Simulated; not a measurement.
## V_P (0) in a 64-atom cell of BP (F-43m)

How does the lattice of BP (F-43m) respond to V_P at charge 0, and which states lie at the filling edge? The model is a cell of 64 host atoms with 1 P taken out.

Method: plane-wave PAW DFT, r2SCAN; relaxation and single points of a defect supercell.

## 1. The structure

The cell holds 63 atoms: 32 B and 31 P. Cell: a = 9.073 Å, b = 9.073 Å, c = 9.073 Å, α = 90.0°, β = 90.0°, γ = 90.0°. It derives from BP (space group F-43m). Nearest the centre at fractional (0.375, 0.375, 0.375): B11 at 1.96 Å, B18 at 1.96 Å, B56 at 1.96 Å, B33 at 1.96 Å, P13 at 3.21 Å, P14 at 3.21 Å, P5 at 3.21 Å, P6 at 3.21 Å.

Known beforehand: the electronic dielectric constant, 9.31, and the static one, 9.42, computed on the host (DFPT, PBEsol, on the r2SCAN cell), and a cell off the functional's own equilibrium shifts the ionic part.

The cell's shortest repeat is 9.1 Å.

Spin is on, and the cell's moment is fixed at 1 μB.

## 2. Relaxing the atoms, r2SCAN

Random displacements of about 0.05 Å break the site symmetry at the start, so that the relaxation can reach a distorted minimum if there is one. Forces are taken at the zone centre alone. The electron count is odd, so at least one spin is unpaired; this run locks the moment at 1 μB.

File q0_M1.relax_smeared/input.yaml:

```yaml
crystal:
  lattice:
    - [9.07308355, 0.0, 0.0]
    - [0.0, 0.0, -9.07308355]
    - [0.0, 9.07308355, 0.0]
  atoms:
    - { symbol: B, position: [0.0, 0.0, 0.0] }
    - { symbol: B, position: [0.0, 0.25, 0.25] }
    - { symbol: B, position: [0.25, 0.0, 0.25] }
    - { symbol: B, position: [0.25, 0.25, 0.0] }
    - { symbol: P, position: [0.125, 0.125, 0.375] }
    - { symbol: P, position: [0.125, 0.375, 0.125] }
    - { symbol: P, position: [0.375, 0.125, 0.125] }
    - { symbol: B, position: [0.0, 0.0, 0.5] }
    - { symbol: B, position: [0.0, 0.25, 0.75] }
    - { symbol: B, position: [0.25, 0.0, 0.75] }
    - { symbol: B, position: [0.25, 0.25, 0.5] }
    - { symbol: P, position: [0.125, 0.125, 0.875] }
    - { symbol: P, position: [0.125, 0.375, 0.625] }
    - { symbol: P, position: [0.375, 0.125, 0.625] }
    - { symbol: P, position: [0.375, 0.375, 0.875] }
    - { symbol: B, position: [0.0, 0.5, 0.0] }
    - { symbol: B, position: [0.0, 0.75, 0.25] }
    - { symbol: B, position: [0.25, 0.5, 0.25] }
    - { symbol: B, position: [0.25, 0.75, 0.0] }
    - { symbol: P, position: [0.125, 0.625, 0.375] }
    - { symbol: P, position: [0.125, 0.875, 0.125] }
    - { symbol: P, position: [0.375, 0.625, 0.125] }
    - { symbol: P, position: [0.375, 0.875, 0.375] }
    - { symbol: B, position: [0.0, 0.5, 0.5] }
    - { symbol: B, position: [0.0, 0.75, 0.75] }
    - { symbol: B, position: [0.25, 0.5, 0.75] }
    - { symbol: B, position: [0.25, 0.75, 0.5] }
    - { symbol: P, position: [0.125, 0.625, 0.875] }
    - { symbol: P, position: [0.125, 0.875, 0.625] }
    - { symbol: P, position: [0.375, 0.625, 0.625] }
    - { symbol: P, position: [0.375, 0.875, 0.875] }
    - { symbol: B, position: [0.5, 0.0, 0.0] }
    - { symbol: B, position: [0.5, 0.25, 0.25] }
    - { symbol: B, position: [0.75, 0.0, 0.25] }
    - { symbol: B, position: [0.75, 0.25, 0.0] }
    - { symbol: P, position: [0.625, 0.125, 0.375] }
    - { symbol: P, position: [0.625, 0.375, 0.125] }
    - { symbol: P, position: [0.875, 0.125, 0.125] }
    - { symbol: P, position: [0.875, 0.375, 0.375] }
    - { symbol: B, position: [0.5, 0.0, 0.5] }
    - { symbol: B, position: [0.5, 0.25, 0.75] }
    - { symbol: B, position: [0.75, 0.0, 0.75] }
    - { symbol: B, position: [0.75, 0.25, 0.5] }
    - { symbol: P, position: [0.625, 0.125, 0.875] }
    - { symbol: P, position: [0.625, 0.375, 0.625] }
    - { symbol: P, position: [0.875, 0.125, 0.625] }
    - { symbol: P, position: [0.875, 0.375, 0.875] }
    - { symbol: B, position: [0.5, 0.5, 0.0] }
    - { symbol: B, position: [0.5, 0.75, 0.25] }
    - { symbol: B, position: [0.75, 0.5, 0.25] }
    - { symbol: B, position: [0.75, 0.75, 0.0] }
    - { symbol: P, position: [0.625, 0.625, 0.375] }
    - { symbol: P, position: [0.625, 0.875, 0.125] }
    - { symbol: P, position: [0.875, 0.625, 0.125] }
    - { symbol: P, position: [0.875, 0.875, 0.375] }
    - { symbol: B, position: [0.5, 0.5, 0.5] }
    - { symbol: B, position: [0.5, 0.75, 0.75] }
    - { symbol: B, position: [0.75, 0.5, 0.75] }
    - { symbol: B, position: [0.75, 0.75, 0.5] }
    - { symbol: P, position: [0.625, 0.625, 0.875] }
    - { symbol: P, position: [0.625, 0.875, 0.625] }
    - { symbol: P, position: [0.875, 0.625, 0.625] }
    - { symbol: P, position: [0.875, 0.875, 0.875] }
  host:
    repeats: [2, 2, 2]
    atoms:
      - { symbol: B, position: [0.0, 0.0, 0.0] }
      - { symbol: B, position: [0.0, 0.5, 0.5] }
      # ... 6 more atoms of the perfect host
basis:
  ecutwfc: 500
  xc_grid: 2
hamiltonian:
  xc: r2scan
kpoints:
  mp_grid: { grid: [1, 1, 1] }
magnetization:
  spin_polarized: true
  initial_magnetization: 1
  spin_locking: { lock_magnetization: hard }
scf:
  occupations: { method: fermi_dirac, width: 0.01 }
  max_iter: 60
output:
  forces: true
  charged_corrections:
    epsilon: 9.31
    static_epsilon: 9.42
    defect_position: [0.375, 0.375, 0.375]
relax:
  f_tol: 0.01
  max_steps: 80
  random_displacement: { amplitude: 0.05, seed: 5147 }
checkpoint:
  write: "../q0_M1.relax_smeared.run"
  compress: false
  write_wavefunctions: true
  write_every: 100000
```

Run with:

```
$ dft run input.yaml --threads 4 --pin off --max-ram 9420MiB --backend cpu --events-out ev --progress --plain --runs-dir out
```

Numbers of over 12 decimals in the logs are rounded to 6 here.

The program printed:

```text
[... repeated set-up lines and file paths are left out, and long positions are rounded to six places ...]
Warning: This run holds its total moment fixed (magnetization.spin_locking.lock_magnetization: hard) and mixes its density by anderson or broyden (scf.mixing.algorithm, typed or taken by auto). [...]
Engine: dft, aarch64-unknown-linux-gnu
Pseudopotentials: kind: paw
Pseudopotential: B, paw, valence charge 3, recommended cutoff 500 eV (meta_gga), B.paw
Pseudopotential: P, paw, valence charge 5, recommended cutoff 500 eV (meta_gga), P.paw
Functional definition: r2SCAN
  parameter k0 = 0.174
  parameter k1 = 0.065
  parameter a1 = 4.9479
  exchange = r2scan_x(k0 = k0, k1 = k1, a1 = a1)
  correlation = r2scan_c
Crystal: 63 atoms, lattice volume = 746.904 Å³
Basis set: ecut = 500 eV, 18949 PW (Γ), exchange–correlation on 144×144×144 points (8 copies of the dense FFT grid, shifted against one another)
Bands: 189, of which v1, the nominal top of the filled ones, is band 126 counted from 1 (125 counted from 0)
Symmetry: 1 space group operations
k-points: 1
Non-local potential: B, projectors of the file, l = 0: 2, l = 1: 2, l = 2: 1
Non-local potential: P, projectors of the file, l = 0: 2, l = 1: 2, l = 2: 2
PAW form: soft (Blöchl's): semilocal exchange-correlation on the pseudo side does not see the compensation charge
PAW frozen core: B, regenerated for the run's functional (the file was generated under x = pbe(κ = 0.804, μ = 0.219515), c = pbe(β = 0.066725))
PAW frozen core: P, regenerated for the run's functional (the file was generated under x = pbe(κ = 0.804, μ = 0.219515), c = pbe(β = 0.066725))
PAW one-centre angular grid: B, 302 points (default); XC on 160 Gauss nodes
PAW one-centre angular grid: P, 302 points (default); XC on 160 Gauss nodes
Initial density: superposition of atomic densities (chi_scale 0.1, normalization cell)
Starting moments: Σ|m| = 1 μB on 63 of 63 sites
Initial wavefunctions: pseudopotential atomic-orbital guess
Functional: x = r2scan, c = r2scan; τ floored in thin density (d = 2e-4 eV/Å³)
SCF iter   1: F=—  HF=-28573.258458 eV  |F-HF|=—  |Δ(HF+E_count)|=         —  Δρ=4.34e-2 (↑4.34e-2 ↓4.34e-2)  dr2=5.82e1  dr2_τ=1.64e0  dr2_m=4.26e-2  M=1.000 μB ∫|m|=1.006 μB  β_m=1.20  ethr=3.10e-3  ⟨swp⟩=7.0  Hψ=1928  notcnv=0  defer=44
preconditioner: auto → Resta (q_TF=auto, 2.275 Å⁻¹)  ε∞=4.5  [insulator: Δε(μ)=0.055 eV  Ē_g=11.469 eV  σ=0.010 eV  W_gap=0.88  n_scr=146 (ndim 8)  ℏωp=21.5 eV  f_vac=0.000  D(μ)=11.46/eV (n_scr^D=56)  ε∞_Penn≈4.5]
spin=Collinear: Resta preconditioning applied to the charge; magnetization (m = ρ↑ − ρ↓) channel mixes plain (no charge-response kernel on spin).
SCF iter   2: F=—  HF=-28565.229905 eV  |F-HF|=—  |Δ(HF+E_count)|=    8.03e0  Δρ=3.03e-2 (↑3.03e-2 ↓3.01e-2)  dr2=2.66e1  dr2_τ=4.87e-2  dr2_m=1.73e-2  M=1.000 μB ∫|m|=1.217 μB  β_m=1.20  ethr=3.10e-3  ⟨swp⟩=2.0  Hψ=644  notcnv=0  defer=108  κ⁻¹=1.0e0(r=1)
SCF iter   3: F=—  HF=-28561.169432 eV  |F-HF|=—  |Δ(HF+E_count)|=    4.06e0  Δρ=1.07e-2 (↑1.06e-2 ↓1.07e-2)  dr2=3.04e0  dr2_τ=1.48e-2  dr2_m=1.43e-2  M=1.000 μB ∫|m|=1.572 μB  β_m=1.20  ethr=3.10e-3  ⟨swp⟩=2.5  Hψ=549  notcnv=0  defer=108  κ⁻¹=6.2e-2(r=2)
SCF iter   4: F=—  HF=-28561.203721 eV  |F-HF|=—  |Δ(HF+E_count)|=   3.43e-2  Δρ=5.59e-3 (↑5.59e-3 ↓5.30e-3)  dr2=9.26e-1  dr2_τ=2.53e-3  dr2_m=6.82e-3  M=1.000 μB ∫|m|=1.616 μB  β_m=1.20  ethr=1.21e-3  ⟨swp⟩=2.0  Hψ=454  notcnv=0  defer=118  κ⁻¹=9.4e-3(r=3)
SCF iter   5: F=—  HF=-28561.196187 eV  |F-HF|=—  |Δ(HF+E_count)|=   7.53e-3  Δρ=3.12e-3 (↑3.12e-3 ↓1.77e-3)  dr2=2.73e-1  dr2_τ=1.06e-3  dr2_m=6.76e-3  M=1.000 μB ∫|m|=1.669 μB  β_m=1.20  ethr=3.69e-4  ⟨swp⟩=3.0  Hψ=504  notcnv=0  defer=118  κ⁻¹=1.7e-3(r=4)
SCF iter   6: F=—  HF=-28561.184624 eV  |F-HF|=—  |Δ(HF+E_count)|=   1.16e-2  Δρ=1.98e-3 (↑1.98e-3 ↓1.49e-3)  dr2=1.23e-1  dr2_τ=5.69e-4  dr2_m=9.54e-4  M=1.000 μB ∫|m|=1.643 μB  β_m=1.20  ethr=1.09e-4  ⟨swp⟩=2.5  Hψ=385  notcnv=0  defer=118  κ⁻¹=1.6e-3(r=5)
SCF iter   7: F=—  HF=-28561.170257 eV  |F-HF|=—  |Δ(HF+E_count)|=   1.44e-2  Δρ=8.74e-4 (↑7.75e-4 ↓8.74e-4)  dr2=1.39e-2  dr2_τ=1.83e-4  dr2_m=1.83e-3  M=1.000 μB ∫|m|=1.590 μB  β_m=1.20  ethr=4.88e-5  ⟨swp⟩=4.0  Hψ=529  notcnv=0  defer=118  κ⁻¹=9.4e-5(r=6)
SCF iter   8: F=—  HF=-28561.187803 eV  |F-HF|=—  |Δ(HF+E_count)|=   1.75e-2  Δρ=8.27e-4 (↑8.27e-4 ↓4.75e-4)  dr2=1.37e-2  dr2_τ=1.29e-4  dr2_m=1.45e-3  M=1.000 μB ∫|m|=1.642 μB  β_m=1.20  ethr=5.54e-6  ⟨swp⟩=4.0  Hψ=616  notcnv=0  defer=118  κ⁻¹=4.3e-5(r=7)
SCF iter   9: F=—  HF=-28561.196952 eV  |F-HF|=—  |Δ(HF+E_count)|=   9.15e-3  Δρ=6.52e-4 (↑6.52e-4 ↓3.38e-4)  dr2=7.81e-3  dr2_τ=8.18e-5  dr2_m=7.04e-4  M=1.000 μB ∫|m|=1.737 μB  β_m=1.20  ethr=5.45e-6  ⟨swp⟩=4.0  Hψ=617  notcnv=0  defer=118  κ⁻¹=1.5e-5(r=8)
SCF iter  10: F=—  HF=-28561.199836 eV  |F-HF|=—  |Δ(HF+E_count)|=   2.88e-3  Δρ=2.74e-4 (↑2.70e-4 ↓2.74e-4)  dr2=1.22e-3  dr2_τ=3.50e-5  dr2_m=1.05e-5  M=1.000 μB ∫|m|=1.812 μB  β_m=1.20  ethr=3.11e-6  ⟨swp⟩=3.5  Hψ=666  notcnv=0  defer=118  κ⁻¹=8.5e-6(r=8)
SCF iter  11: F=—  HF=-28561.200877 eV  |F-HF|=—  |Δ(HF+E_count)|=   1.04e-3  Δρ=1.41e-4 (↑1.41e-4 ↓1.32e-4)  dr2=2.76e-4  dr2_τ=7.94e-6  dr2_m=8.95e-6  M=1.000 μB ∫|m|=1.808 μB  β_m=1.20  ethr=4.85e-7  ⟨swp⟩=2.5  Hψ=550  notcnv=0  defer=118  κ⁻¹=5.0e-5(r=8)
SCF iter  12: F=—  HF=-28561.201073 eV  |F-HF|=—  |Δ(HF+E_count)|=   1.96e-4  Δρ=7.70e-5 (↑7.70e-5 ↓3.77e-5)  dr2=9.70e-5  dr2_τ=7.97e-7  dr2_m=1.23e-5  M=1.000 μB ∫|m|=1.808 μB  β_m=1.20  ethr=1.10e-7  ⟨swp⟩=2.5  Hψ=481  notcnv=0  defer=118  κ⁻¹=3.5e-5(r=8)
SCF iter  13: F=—  HF=-28561.201122 eV  |F-HF|=—  |Δ(HF+E_count)|=   4.86e-5  Δρ=1.84e-5 (↑1.84e-5 ↓1.64e-5)  dr2=5.72e-6  dr2_τ=8.29e-8  dr2_m=5.64e-7  M=1.000 μB ∫|m|=1.804 μB  β_m=1.20  ethr=3.87e-8  ⟨swp⟩=3.0  Hψ=598  notcnv=0  defer=118  κ⁻¹=3.0e-5(r=8)
SCF iter  14: F=—  HF=-28561.201123 eV  |F-HF|=—  |Δ(HF+E_count)|=   1.33e-6  Δρ=1.18e-5 (↑1.18e-5 ↓8.78e-6)  dr2=2.63e-6  dr2_τ=3.11e-8  dr2_m=2.40e-7  M=1.000 μB ∫|m|=1.801 μB  β_m=1.20  ethr=9.96e-10  ⟨swp⟩=5.5  Hψ=1162  notcnv=0  κ⁻¹=6.4e-6(r=8)
SCF iter  15: F=-28561.201124 eV  HF=-28561.201124 eV  |F-HF|=2.11e-9  |Δ(HF+E_count)|=   7.73e-7  Δρ=3.95e-6 (↑3.62e-6 ↓3.95e-6)  dr2=3.19e-7  dr2_τ=7.02e-9  dr2_m=1.29e-8  M=1.000 μB ∫|m|=1.802 μB  ethr=9.96e-10  ⟨swp⟩=5.0  Hψ=1058  notcnv=0
SCF 1 converged in 15 iterations: F = -28561.201124 eV  dr2 = 3.19e-7
  greatest PAW one-centre occupation: 0.774 electrons in one spin orbital (limit 2), on the P atom at site 30 (counted from 0), in its partial waves of l = 0
[...]
SCF iter   1: F=—  HF=-28563.416486 eV  |F-HF|=—  |Δ(HF+E_count)|=         —  Δρ=3.16e-5 (↑3.16e-5 ↓2.97e-5)  dr2=2.40e-5  dr2_τ=2.61e-6  dr2_m=1.52e-6  M=1.000 μB ∫|m|=1.900 μB  β_m=1.20  ethr=8.45e-8  ⟨swp⟩=4.5  Hψ=884  notcnv=0  defer=113
SCF iter   2: F=—  HF=-28563.417044 eV  |F-HF|=—  |Δ(HF+E_count)|=   5.57e-4  Δρ=2.02e-5 (↑2.02e-5 ↓1.88e-5)  dr2=1.18e-5  dr2_τ=2.77e-8  dr2_m=5.92e-8  M=1.000 μB ∫|m|=1.900 μB  β_m=1.20  ethr=9.55e-9  ⟨swp⟩=2.5  Hψ=682  notcnv=0  defer=113  κ⁻¹=1.0e0(r=1)
SCF iter   3: F=—  HF=-28563.417042 eV  |F-HF|=—  |Δ(HF+E_count)|=   1.90e-6  Δρ=9.82e-6 (↑9.45e-6 ↓9.82e-6)  dr2=2.20e-6  dr2_τ=9.09e-9  dr2_m=3.50e-8  M=1.000 μB ∫|m|=1.900 μB  β_m=1.20  ethr=4.69e-9  ⟨swp⟩=2.5  Hψ=468  notcnv=0  defer=113  κ⁻¹=2.4e-1(r=2)
SCF iter   4: F=—  HF=-28563.417042 eV  |F-HF|=—  |Δ(HF+E_count)|=   1.76e-7  Δρ=6.14e-6 (↑6.14e-6 ↓4.37e-6)  dr2=1.12e-6  dr2_τ=4.05e-9  dr2_m=4.40e-8  M=1.000 μB ∫|m|=1.900 μB  β_m=1.20  ethr=8.78e-10  ⟨swp⟩=2.5  Hψ=478  notcnv=0  defer=113  κ⁻¹=1.3e-2(r=3)
SCF iter   5: F=—  HF=-28563.417042 eV  |F-HF|=—  |Δ(HF+E_count)|=   4.14e-8  Δρ=4.77e-6 (↑4.77e-6 ↓3.63e-6)  dr2=6.97e-7  dr2_τ=1.66e-9  dr2_m=1.26e-8  M=1.000 μB ∫|m|=1.900 μB  β_m=1.20  ethr=4.44e-10  ⟨swp⟩=2.5  Hψ=460  notcnv=0  defer=113  κ⁻¹=5.5e-3(r=4)
SCF iter   6: F=—  HF=-28563.417042 eV  |F-HF|=—  |Δ(HF+E_count)|=   1.42e-7  Δρ=2.19e-6 (↑2.19e-6 ↓1.58e-6)  dr2=8.39e-8  dr2_τ=1.45e-9  dr2_m=1.55e-8  M=1.000 μB ∫|m|=1.900 μB  β_m=1.20  ethr=3.98e-11  ⟨swp⟩=3.0  Hψ=1335  notcnv=0  κ⁻¹=6.9e-4(r=5)
SCF iter   7: F=—  HF=-28563.417042 eV  |F-HF|=—  |Δ(HF+E_count)|=   9.19e-8  Δρ=1.72e-6 (↑1.72e-6 ↓7.34e-7)  dr2=4.65e-8  dr2_τ=4.34e-10  dr2_m=6.37e-9  M=1.000 μB ∫|m|=1.900 μB  β_m=1.20  ethr=3.34e-11  ⟨swp⟩=5.0  Hψ=1081  notcnv=0  κ⁻¹=3.7e-4(r=6)
SCF iter   8: F=—  HF=-28563.417042 eV  |F-HF|=—  |Δ(HF+E_count)|=   2.70e-8  Δρ=1.09e-6 (↑1.09e-6 ↓5.35e-7)  dr2=2.04e-8  dr2_τ=1.59e-10  dr2_m=1.62e-9  M=1.000 μB ∫|m|=1.900 μB  β_m=1.20  ethr=1.85e-11  ⟨swp⟩=5.0  Hψ=977  notcnv=0  κ⁻¹=1.0e-4(r=7)
SCF iter   9: F=-28563.417042 eV  HF=-28563.417042 eV  |F-HF|=1.37e-9  |Δ(HF+E_count)|=   7.16e-9  Δρ=3.26e-7 (↑3.26e-7 ↓3.14e-7)  dr2=2.20e-9  dr2_τ=1.15e-11  dr2_m=1.04e-10  M=1.000 μB ∫|m|=1.900 μB  ethr=8.12e-12  ⟨swp⟩=4.0  Hψ=866  notcnv=0
SCF 7 converged in 9 iterations: F = -28563.417042 eV  dr2 = 2.20e-9
relax step   7: F+E_penalty+E_count = -28563.41704190 eV  Δ(F+E_penalty+E_count) = -2.635e-5 eV  max|allowed force component| = 3.290e-3 eV/Å  Δτ_max = 0.0021 Å  (9 SCF iters, accepted)
NSCF: frozen V_eff on 1 k-points
the band table was solved once a step of the walk had ended and its energy, with any forces and stress, was formed, with the checks that follow a solve (2067 applications of the Hamiltonian). They found nothing against the state; [...]
iter 1 solved again at ethr=1.00e-12 eV; its pass at ethr=3.10e-3 eV (dr2=2.23e-9 eV) is discarded
SCF iter   1: F=—  HF=-28563.417042 eV  |F-HF|=—  |Δ(HF+E_count)|=         —  Δρ=3.26e-7 (↑3.26e-7 ↓3.14e-7)  dr2=2.19e-9  dr2_τ=1.15e-11  dr2_m=1.05e-10  M=1.000 μB ∫|m|=1.900 μB  β_m=1.20  ethr=1.00e-12  ⟨swp⟩=2.0  Hψ=1298  notcnv=0
SCF iter   2: F=-28563.417042 eV  HF=-28563.417042 eV  |F-HF|=5.24e-10  |Δ(HF+E_count)|=   1.11e-9  Δρ=2.87e-7 (↑2.87e-7 ↓2.30e-7)  dr2=1.84e-9  dr2_τ=6.34e-12  dr2_m=4.20e-11  M=1.000 μB ∫|m|=1.900 μB  ethr=1.00e-12  ⟨swp⟩=2.5  Hψ=638  notcnv=0
SCF 8 converged in 2 iterations: F = -28563.417042 eV  dr2 = 1.84e-9
NSCF: frozen V_eff on 1 k-points
the band table was solved once a step of the walk had ended and its energy, with any forces and stress, was formed, with the checks that follow a solve (1430 applications of the Hamiltonian). They found nothing against the state; [...]
SCF converged after 2 iterations
Stability not checked: this state was not tested for a lower state beside it, because the mixer in use, unlike msr1, does not test its closes by its own steps (another_mixer; see scf.mixing.algorithm and scf.lower_state_search)
Magnetization: 1.0000 μB (126.0000 up, 125.0000 down)
Absolute magnetization: 1.9080 μB (∫|ρ↑−ρ↓|, with the PAW one-centre terms)
Spin contamination: 0.1204 ħ² per cell (⟨S²⟩ above its minimum at these occupations)
Per-site moments (μB) at R_I (Å): [(-0.000300979, 0.810350), (0.00314688, 0.807570), (0.00314851, 0.807559), [... 60 left out ...]
Free energy (F): -28563.417042 eV
Harris-Foulkes:  -28563.417042 eV  (|F-HF|=5.24e-10)
Internal energy: -28563.417042 eV  (E = F + TS)
E sigma→0 (E₀):  -28563.417042 eV
Entropy (-TS):   -0.000000 eV (-0.000 meV/atom)
Fermi energy:    10.202761 (↑ 10.242001, ↓ 9.512059) eV
--- Per-component energies (eV) ---
  E_band       = 541.838569
  E_kinetic    = 3828.523293
  E_local      = -2398.659551  (includes V_loc(G=0)·N_el)
  E_nonlocal   = 1379.424411
  E_hartree    = 650.549479
  E_xc         = -2854.177997
  E_vxc        = -3391.106949  (∫ρ·V_xc dr)
  E_paw        = -20411.358752  (= ΣΔE_a)
  E_vpaw       = -332.270008  (= ΣTr[D̂ρ^β])
  E_aug_tail   = -0.000033  (compensation charges beyond the density's cutoff)
  E_vtau       = 154.828373  (kinetic-family band-sum trace: ∫τ·v_τ [+ j·A + Jᵃ·Aᵃ] dr)
  E_ewald      = -8754.311639
  E_core_change = -3.406253  (= ΣΔE_core)
  E_smearing   = -0.000000  (= −TS)
  E_closure    = 0.000000  (closes the sum)
  Σ components = -28563.417042   (vs F -28563.417042, Δ=0.00e0)
--- Forces (eV/Å), atoms counted from 1 ---
  atom   1  B      0.00005218     0.00011135    -0.00026240
  atom   2  B     -0.00030851    -0.00012763     0.00043017
  [... 2 atoms left out ...]
  atom   5  P     -0.00061571     0.00135052     0.00072862
  atom   6  P      0.00092971    -0.00004328    -0.00169218
  [... 4 atoms left out ...]
  atom  11  B      0.00122871    -0.00246871    -0.00157787
  [... 1 atom left out ...]
  atom  13  P     -0.00061410     0.00070263     0.00142196
  atom  14  P     -0.00074397     0.00087476     0.00057817
  [... 3 atoms left out ...]
  atom  18  B     -0.00093948    -0.00018374     0.00029142
  [... 3 atoms left out ...]
  atom  22  P     -0.00116074    -0.00008423     0.00011283
  [... 7 atoms left out ...]
  atom  30  P      0.00233484    -0.00058514    -0.00000543
  [... 2 atoms left out ...]
  atom  33  B     -0.00077259    -0.00139071     0.00063338
  [... 22 atoms left out ...]
  atom  56  B      0.00234067     0.00103594    -0.00295047
  [... 7 atoms left out ...]
  max |Σ_I F_I| component: 2.62e-3 eV/Å
--- Band table (eV) ---
  k-point 0 ↑: bands = ["-7.2832", "-5.7970", "-5.7862", "-5.7799", [... 181 left out ...] "15.8614", "15.8711", "15.8773", "16.0609"]
  k-point 0 ↓: bands = ["-7.2715", "-5.7946", "-5.7867", "-5.7699", [... 181 left out ...] "15.8633", "15.8879", "15.8940", "16.0722"]
--- Relaxed structure (7 steps of the walk, 6 accepted, 0 SCFs on fresh bases) ---
  F+E_penalty+E_count = -28563.41704190 eV   max|allowed force component| = 3.290e-3 eV/Å
  atoms:
    - { symbol: B, position: [0.000162, 0.000487, 0.000597] }
    - { symbol: B, position: [0.000129, 0.250090, 0.251515] }
    [... 2 atoms left out ...]
    - { symbol: P, position: [0.124766, 0.125092, 0.376531] }
    - { symbol: P, position: [0.126404, 0.373658, 0.127642] }
    [... 4 atoms left out ...]
    - { symbol: B, position: [0.236127, 0.236456, 0.512822] }
    [... 1 atom left out ...]
    - { symbol: P, position: [0.126171, 0.375234, 0.624623] }
    - { symbol: P, position: [0.374905, 0.126497, 0.624621] }
    [... 3 atoms left out ...]
    - { symbol: B, position: [0.237633, 0.512989, 0.238201] }
    [... 3 atoms left out ...]
    - { symbol: P, position: [0.376955, 0.624203, 0.127639] }
    [... 7 atoms left out ...]
    - { symbol: P, position: [0.375375, 0.624421, 0.624605] }
    [... 2 atoms left out ...]
    - { symbol: B, position: [0.512662, 0.237956, 0.238207] }
    [... 22 atoms left out ...]
    - { symbol: B, position: [0.514045, 0.514365, 0.512707] }
    [... 7 atoms left out ...]
```

It took 3 min on 4 threads of Arm Neoverse V1, shared host; peak memory 1.6 GiB.

(Continued in part 2 of 2.)

[Logs are printed without paths, hosts, clocks, repeated set-up lines and the standing remarks that a program may print on its own settings, such as how far it seeks lower states.]

[Hosts, paths, dates, database ids (printed as entryN), source tags and the programs' standing remarks are cut or masked in the printed files.]

[A defect's name tells the site on which it was built; relaxed atoms can leave that site.]

[For some hosts the program warned that the k-mesh of the response run may be too coarse for force constants and the static dielectric constant; such warnings are not shown here.]
